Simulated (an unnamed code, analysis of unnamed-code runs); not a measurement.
# V_K under the (111) surface of K2Te: energy against depth, part 3 of 3

How does the energy of V_K change with depth under the (111) face of K2Te? Model: a cell of 36 host atoms with 1 K taken out, a symmetric slab with vacuum.

unnamed code; plane-wave PAW DFT, PBE; a slab with vacuum, neutral defects.

So far. Step 2 (The clean slab): On a dense mesh the slab's energy differs by under 1 meV an atom, so the sampling is kept; the layers are compared at one sampling, where most of this error should cancel, which was not tested. Step 3 (Does the supercell reconstruct?): Atoms end at most 0.01 Å from the small cell's positions, so the small cell's structure is at least a local minimum.

### Step 5. Energies and states

Level of this step: plane-wave PAW DFT, PBE, periodic cell with vacuum; single point of a neutral defect in a slab on the structure relaxed with PBE (unnamed code).

Single points on the relaxed structures give the energies, all at one sampling, and show where the defect's states lie.

Input file layer1_M1.point.pbe/input.yaml:

```yaml
crystal:
  lattice:
    - [11.571628, 0.0, 0.0]
    - [5.785814, 10.021324, 0.0]
    - [0.0, 0.0, 25.0]
  atoms:
    - { symbol: K, position: [0.16689436, 0.16674594, 0.35797441] }
    - { symbol: K, position: [1.058e-05, -0.00049053, 0.55138155] }
[... 1 atom line left out ...]
    - { symbol: K, position: [0.1735456, 0.17213572, 0.64624535] }
[... 8 atom lines left out ...]
    - { symbol: K, position: [0.17360962, 0.65329443, 0.64618549] }
[... 1 atom line left out ...]
    - { symbol: Te, position: [-0.01539036, 0.50736783, 0.68907622] }
[... 6 atom lines left out ...]
    - { symbol: K, position: [0.65417044, 0.17276023, 0.64630525] }
[... 1 atom line left out ...]
    - { symbol: Te, position: [0.50812979, -0.01563882, 0.68912298] }
[... 8 atom lines left out ...]
    - { symbol: Te, position: [0.50787921, 0.50745501, 0.68952339] }
[... 1 atom line left out ...]
    - { symbol: Te, position: [0.66677852, 0.6660043, 0.49695377] }
basis:
  ecutwfc: 420
  xc_grid: 2
hamiltonian:
  xc: pbe
kpoints:
  mp_grid: { grid: [2, 2, 1] }
magnetization:
  spin_polarized: true
  initial_magnetization: 1
  spin_locking: { lock_magnetization: hard }
scf:
  occupations: { method: fermi_dirac, width: 0.01 }
  max_iter: 100
output:
  forces: true
  eigenvalues: true
  eigenstates: { localisation: true }
  populations: true
  efg: {}
  write_density: true
  write_potential: true
  volumetric_format: npy
checkpoint:
  write: "../layer1_M1.point.pbe.run"
  compress: false
  write_wavefunctions: false
  write_every: 100000
```

Started as:

```bash
> dft run input.yaml --threads 8 --pin off --max-ram 15073MiB --backend cpu --events-out ev --progress --plain --runs-dir out
```

Numbers of over 12 decimals in the logs are rounded to 6 here.

The log of the run:

```text
[...]
Te: output.efg is read without spin–orbit coupling, which moves field gradients at and beside such atoms by some per cent and up to a factor of two; PAW files take it under magnetization.noncollinear and magnetization.spin_orbit
[...]
Crystal: 35 atoms, lattice volume = 2899.076 Å³
Basis set: ecut = 420 eV, 56585 PW (Γ), exchange–correlation on 160×160×360 points (8 copies of the dense FFT grid, shifted against one another)
Bands: 240, of which v1, the nominal top of the filled ones, is band 200 counted from 1 (199 counted from 0)
Symmetry: 1 space group operations
[...]
k-points: 4
[...]
Starting moments: Σ|m| = 1 μB on 35 of 35 sites
[...]
SCF iter   1: F=—  HF=-119171.102370 eV  |F-HF|=—  |Δ(HF+E_count)|=         —  Δρ=7.80e-3 (↑7.80e-3 ↓7.30e-3)  dr2=2.95e1  dr2_m=5.10e-2  M=1.000 μB ∫|m|=1.028 μB  β_m=0.30  ethr=3.10e-3  ⟨swp⟩=7.8  Hψ=8674  notcnv=0  defer=151
[...]
SCF iter  41: F=-119161.428078 eV  HF=-119161.428078 eV  |F-HF|=1.14e-9  |Δ(HF+E_count)|=  2.91e-11  Δρ=1.32e-7 (↑3.81e-8 ↓1.32e-7)  dr2=2.59e-9  dr2_m=1.41e-10  M=1.000 μB ∫|m|=1.061 μB  ethr=2.14e-12  ⟨swp⟩=8.1  Hψ=9219  notcnv=0
SCF 1 converged in 41 iterations: F = -119161.428078 eV  dr2 = 2.59e-9
[...]
at 1 of the mixer's solves, the last at iteration 23, it left a direction of its history that read negative out of its fit and stepped the other way along it
WARN: The output density's exchange-correlation potential varies sharply where the density is thin. Do not read a vacuum level from v_tot or v_xc, or from such a field of the output density. [...]
SCF converged after 41 iterations
[...]
Magnetization: 1.0000 μB (200.0000 up, 199.0000 down)
Absolute magnetization: 1.0642 μB (∫|ρ↑−ρ↓|, with the PAW one-centre terms)
[...]
Per-site moments (μB) at R_I (Å): [(-1.0606751762305067e-5, 1.468346), (2.7607191907338e-5, 1.465835), (1.63611017546953e-5, 1.465933), [... 32 left out ...]
Free energy (F): -119161.428078 eV
[...]
Internal energy: -119161.421410 eV  (E = F + TS)
E sigma→0 (E₀):  -119161.424744 eV
Entropy (-TS):   -0.006668 eV (-0.191 meV/atom)
Fermi energy:    -0.148661 (↑ 0.865055, ↓ -0.148784) eV
[...]
--- Forces (eV/Å), atoms counted from 1 ---
  atom   1  K     -0.00480310    -0.00298709    -0.00181247
  atom   2  K      0.00325647     0.00238426     0.01742072
  [... 1 atom left out ...]
  atom   4  K      0.00190102     0.00780954     0.00280236
  [... 6 atoms left out ...]
  atom  11  K     -0.00746486    -0.00173903    -0.00472058
  [... 1 atom left out ...]
  atom  13  K     -0.00324653    -0.00049235     0.01008361
  [... 1 atom left out ...]
  atom  15  Te    -0.01894596     0.00845109    -0.00308691
  [... 4 atoms left out ...]
  atom  20  K     -0.00128211     0.00108520    -0.00512288
  [... 1 atom left out ...]
  atom  22  K     -0.00212908     0.00271598     0.00391329
  [... 1 atom left out ...]
  atom  24  Te    -0.00287786    -0.02288738    -0.00560855
  [... 3 atoms left out ...]
  atom  28  K     -0.00222693    -0.00090291     0.00414500
  atom  29  K      0.00607952    -0.00004362    -0.00589543
  [... 3 atoms left out ...]
  atom  33  Te     0.02167074     0.00873478    -0.01005041
  [... 2 atoms left out ...]
  max |Σ_I F_I| component: 9.14e-6 eV/Å
--- PAW observables at the nuclei: V_zz in 10²¹ V/m², potentials from the cell's mean, atoms counted from 1 ---
  [... 6 lines on atoms farther from the defect left out ...]
  atom   4  K  V_zz =    -0.472825   η = 0.7547   by run symmetry: allowed
            electrostatic potential = -2058.812612 V   contact ρ = 34768.098766 e/Å³   contact ρ_s (e/Å³): all electrons -0.028823, valence -0.027957
  [... 12 lines on atoms farther from the defect left out ...]
  atom  11  K  V_zz =    +2.369769   η = 0.2939   by run symmetry: allowed
[...]
atom  13  K  V_zz =    -0.475402   η = 0.7863   by run symmetry: allowed
[...]
atom  15  Te V_zz =   +25.588369   η = 0.0769   by run symmetry: allowed
[...]
atom  20  K  V_zz =    +2.370174   η = 0.3134   by run symmetry: allowed
[...]
atom  22  K  V_zz =    -0.484745   η = 0.7610   by run symmetry: allowed
[...]
atom  24  Te V_zz =   +25.219041   η = 0.0728   by run symmetry: allowed
[...]
atom  28  K  V_zz =    -0.196150   η = 0.9920   by run symmetry: allowed
[...]
atom  29  K  V_zz =    +2.368081   η = 0.2962   by run symmetry: allowed
[...]
atom  33  Te V_zz =   +25.538208   η = 0.0716   by run symmetry: allowed
[...]
--- Band table (eV; the first three rows and the last of 8) ---
[...]
[... further k-points left out ...]
--- Löwdin populations: 35 sites ---
  site symbol       q [e]    m [muB]
     0      K      8.3643    -0.0001
     1      K      8.3635    -0.0002
  [... 1 atom left out ...]
     3      K      8.3442    -0.0022
  [... 6 atoms left out ...]
    10      K      8.2888    -0.0023
  [... 1 atom left out ...]
    12      K      8.3441    -0.0022
  [... 1 atom left out ...]
    14     Te     17.0266     0.3260
  [... 4 atoms left out ...]
    19      K      8.2889    -0.0024
  [... 1 atom left out ...]
    21      K      8.3441    -0.0022
  [... 1 atom left out ...]
    23     Te     17.0292     0.3219
  [... 3 atoms left out ...]
    27      K      8.3611    -0.0009
    28      K      8.2887    -0.0023
  [... 3 atoms left out ...]
    32     Te     17.0267     0.3257
  [... 2 atoms left out ...]
  spilling = 0.003478 (of n_electrons = 399.000000)
```

The job ended after 5.2 min (8 threads of Arm Neoverse V1, shared host; peak memory 11 GiB; 40 min of CPU time).

In the SCF lines HF is the Harris–Foulkes energy and dr2 the Hartree energy of the density residual, in eV; the loop may stop once dr2 is under the threshold and the program's other checks hold. Hψ counts applications of the Hamiltonian.

States next to the filling edge at the first k-point, on the run's own zero (eigenstates.tsv). The participation number counts the atoms that a state is spread over, of 35; bands count from 0.

| spin | band | energy (eV) | occupation | participation | largest share on | share |
| --- | --- | --- | --- | --- | --- | --- |
| down | 192 | -0.253 | 1.00 | 4.9 | Te34 | 0.38 |
| down | 193 | -0.252 | 1.00 | 4.9 | Te16 | 0.33 |
| down | 194 | -0.252 | 1.00 | 5.1 | Te16 | 0.31 |
| down | 195 | -0.233 | 1.00 | 4.6 | Te34 | 0.42 |
| down | 196 | -0.231 | 1.00 | 4.5 | Te16 | 0.37 |
| down | 197 | -0.198 | 0.99 | 4.3 | Te6 | 0.43 |
| down | 198 | -0.131 | 0.15 | 2.9 | Te24 | 0.55 |
| down | 199 | -0.131 | 0.14 | 2.9 | Te33 | 0.42 |
| down | 200 | 1.929 | 0.00 | 23.6 | K14 | 0.08 |
| down | 201 | 2.312 | 0.00 | 15.7 | K11 | 0.12 |
| down | 202 | 2.837 | 0.00 | 19.6 | K11 | 0.09 |
| up | 194 | -0.254 | 1.00 | 4.8 | Te34 | 0.38 |
| up | 195 | -0.253 | 1.00 | 4.5 | Te16 | 0.36 |
| up | 196 | -0.253 | 1.00 | 4.6 | Te16 | 0.29 |
| up | 197 | -0.239 | 1.00 | 3.7 | Te34 | 0.48 |
| up | 198 | -0.238 | 1.00 | 3.7 | Te16 | 0.40 |
| up | 199 | -0.207 | 1.00 | 4.2 | Te6 | 0.42 |
| up | 200 | 1.925 | 0.00 | 24.0 | K14 | 0.08 |
| up | 201 | 2.303 | 0.00 | 16.0 | K11 | 0.11 |
| up | 202 | 2.834 | 0.00 | 19.6 | K11 | 0.09 |
| up | 203 | 3.003 | 0.00 | 27.6 | K3 | 0.05 |
| up | 204 | 3.005 | 0.00 | 27.9 | K3 | 0.05 |

Löwdin populations of the atoms near the centre, and their excess over far atoms of the same element, which can also hold differences between inequivalent host sites (the log counts sites from 0):

| atom | distance from the centre (Å) | electrons | excess |
| --- | --- | --- | --- |
| Te24 | 3.69 | 17.029 | -0.166 |
| Te33 | 3.69 | 17.027 | -0.168 |
| Te15 | 3.69 | 17.027 | -0.168 |
| K22 | 3.92 | 8.344 | 0.001 |
| K13 | 3.92 | 8.344 | 0.001 |
| K4 | 3.93 | 8.344 | 0.001 |
| K11 | 5.78 | 8.289 | -0.054 |
| K29 | 5.78 | 8.289 | -0.054 |

The largest moments in the atoms' spheres: Te15 0.21, Te33 0.21, Te24 0.21, K31 0.02, Te6 0.01, Te8 0.00 μB.

Contact couplings A = (2/3) μ0 ge μB gN μN ρs / (2S h), for each element's most abundant magnetic isotope:

| atom | isotope | distance from the centre (Å) | contact spin density (e/Å³) | A (MHz) |
| --- | --- | --- | --- | --- |
| Te15 | 125Te | 3.69 | -0.511 | 107.7 |
| Te33 | 125Te | 3.69 | -0.510 | 107.4 |
| Te24 | 125Te | 3.69 | -0.503 | 106.0 |
| Te6 | 125Te | 6.76 | -0.0335 | 7.1 |
| Te35 | 125Te | 8.97 | -0.0266 | 5.6 |
| K31 | 39K | 7.13 | -0.101 | -3.1 |
| Te8 | 125Te | 6.76 | -0.0147 | 3.1 |
| Te17 | 125Te | 6.76 | -0.0146 | 3.1 |
| Te26 | 125Te | 6.76 | -0.0146 | 3.1 |
| K20 | 39K | 5.79 | -0.0362 | -1.1 |

Spin density in the ca plane at fractional y = 0.333, through the centre, with atoms of K and Te within 0.45 Å of it.

Ten even steps from '0' (-0.44 × 1e-3 e/Å³) to '9' (5.27 × 1e-3 e/Å³), each cell a mean:
```
00000000000000000000000000000000000000000000
00000000000000000000000000000000000000000000
10000000000000000000000000000000000000000000
10000000000000000000000000000000000000000000
10000000000000000000000000000000000000000000
00000000000000000000000000000000000000000000
00000000000000000000000000000000000000000000
00000000111000000000000000000000000000000000
00000000111100000000000122111000000000000000
00000000111100000000024665321100000000000000
00000000011000000000248996421100000000000000
00000000000000000001247875321100000000000000
00000000000000000001134443211000000000000000
00000000000000000000111211110000000000000000
00000000000000000000000000000000000000000000
00000000000000000000000000000000000000000000
00000000000000000000000000000000000000000000
00000000000000000000011111000000000000000000
00000000000000000001122222110000000000000000
00000000000000000001235654211000000000000000
00000000000000000001258986321100000000000000
00000000111100000000147986421100000000000000
00000001111100000000013444211000000000000000
00000000111100000000000011110000000000000000
```
Columns run along c (16.0 Å, from fractional 0.36 to 1.00 of the cell), rows up along a (11.6 Å). Atoms in or near the plane, at fractional coordinates: K at (0.45, 0.33), K at (0.74, 0.84), K at (0.45, 0.83).

Electrostatic potential energy in the ca plane at fractional y = 0.333, through the centre, with atoms of K and Te within 0.45 Å of it. With pseudopotentials it is smooth inside the atoms' cores, unlike the true potential.

Ten even steps from '0' (-24 eV) to '9' (5 eV), each cell a mean:
```
99999989999999999999999999889999999999999999
99988767889999999999999887678889999999999999
99985101478999999999998740015788999999999999
89871000168999999999998600002788999999999999
99972000278999999999998610003788999999999999
99987423689999999999999863247889999999999999
99998888899999999999999988888899999999999999
99999999999999999999999999999999999999999999
99999999999999999999999999999999999999999999
99999999999999999999999999999999999999999999
99999999999999999999999999999999999999999999
99999999999999999999999999999999999999999999
99999989999999999999999999999999999999999999
99988767889999999999999999999999999999999999
99985101478999999999999999999999999999999999
89972000168999999999999999999999999999999999
89973000168999999999999999999999999999999999
99987423689999999999999999999999999999999999
99998888899999999999999999999999999999999999
99999999999999999999999999999999999999999999
99999999999999999999999999999999999999999999
99999999999999999999999999999999999999999999
99999999999999999999999999999999999999999999
99999999999999999999999999999999999999999999
```
Columns run along c (16.0 Å, from fractional 0.36 to 1.00 of the cell; values clipped at the 3rd and 97th percentile), rows up along a (11.6 Å). Atoms in or near the plane, at fractional coordinates: K at (0.45, 0.33), K at (0.74, 0.84), K at (0.45, 0.83).

Valence density in the ca plane at fractional y = 0.333, through the centre, with atoms of K and Te within 0.45 Å of it. It is the smooth field of the valence electrons, not physical close to the nuclei.

Values in e/Å³, 13 rows by 16 columns, each cell a mean:
```
0.0 0.0 0.1 0.0 0.0 0.0 0.0 0.0 0.0 0.1 0.0 0.0 0.0 0.0 0.0 0.0
0.1 0.7 2.5 0.3 0.0 0.0 0.0 0.0 0.3 2.5 0.6 0.0 0.0 0.0 0.0 0.0
0.1 0.8 2.8 0.3 0.0 0.0 0.0 0.0 0.4 2.8 0.7 0.0 0.0 0.0 0.0 0.0
0.0 0.1 0.2 0.0 0.0 0.0 0.0 0.0 0.1 0.2 0.0 0.0 0.0 0.0 0.0 0.0
0.0 0.0 0.0 0.1 0.1 0.0 0.0 0.1 0.1 0.0 0.0 0.0 0.0 0.0 0.0 0.0
0.0 0.0 0.0 0.1 0.1 0.0 0.0 0.1 0.1 0.0 0.0 0.0 0.0 0.0 0.0 0.0
0.0 0.0 0.0 0.1 0.0 0.0 0.0 0.0 0.0 0.0 0.0 0.0 0.0 0.0 0.0 0.0
0.1 0.2 0.8 0.1 0.0 0.0 0.0 0.0 0.0 0.0 0.0 0.0 0.0 0.0 0.0 0.0
0.1 1.0 3.6 0.5 0.0 0.0 0.0 0.0 0.0 0.0 0.0 0.0 0.0 0.0 0.0 0.0
0.1 0.3 1.1 0.1 0.0 0.0 0.0 0.0 0.0 0.0 0.0 0.0 0.0 0.0 0.0 0.0
0.0 0.0 0.0 0.1 0.0 0.0 0.0 0.0 0.0 0.0 0.0 0.0 0.0 0.0 0.0 0.0
0.0 0.0 0.0 0.1 0.1 0.0 0.0 0.1 0.1 0.0 0.0 0.0 0.0 0.0 0.0 0.0
0.0 0.0 0.0 0.1 0.1 0.0 0.0 0.1 0.1 0.0 0.0 0.0 0.0 0.0 0.0 0.0
```
Columns run along c (16.0 Å, from fractional 0.36 to 1.00 of the cell), rows up along a (11.6 Å). Atoms in or near the plane, at fractional coordinates: K at (0.45, 0.33), K at (0.74, 0.84), K at (0.45, 0.83).

Against the clean slab and K (bcc):

| layer | depth (Å) | total moment (μB) | formation energy (eV) | against the deepest layer (eV) |
| --- | --- | --- | --- | --- |
| 1 | 0.00 | 1 | 2.40 | -0.14 |
| 3 | 4.69 | 1 | 2.54 | 0.00 |

### Step 6. What came out

```yaml
highest_less_deepest_of_the_layers_obtained_pbe: -0.14 eV
layer_of_the_lowest_energy_pbe_of_those_obtained: 1
```

In words: Under PBE V_K is 0.14 eV lower in layer 1 than in layer 3, 4.7 Å down. No energy was obtained for layer 2, so the series is incomplete and doesn't tell where the defect goes. The clean slab's gap at this sampling is 2.08 eV. Not obtained: relaxation, layer 2 at 1 μB (not converged). Limits: neutral states alone; one site a layer, which need not be the same crystallographic site in every layer, at most four layers; one defect on one side of the slab, 11.6 Å from its images and with no dipole correction; the deepest layer of so thin a slab is not yet bulk, and the thickness was not varied; the in-plane lattice is the database's, not relaxed here; no adsorbates, no temperature.

[Logs are printed without paths, hosts, clocks, repeated set-up lines and the standing remarks that a program may print on its own settings, such as how far it seeks lower states.]

[Hosts, paths, dates, database ids (printed as entryN), source tags and the programs' standing remarks are cut or masked in the printed files.]

[Maps of the electrostatic potential energy from the unnamed code leave out the sawtooth potential of an applied field or a dipole correction, so their vacuum need not be flat.]
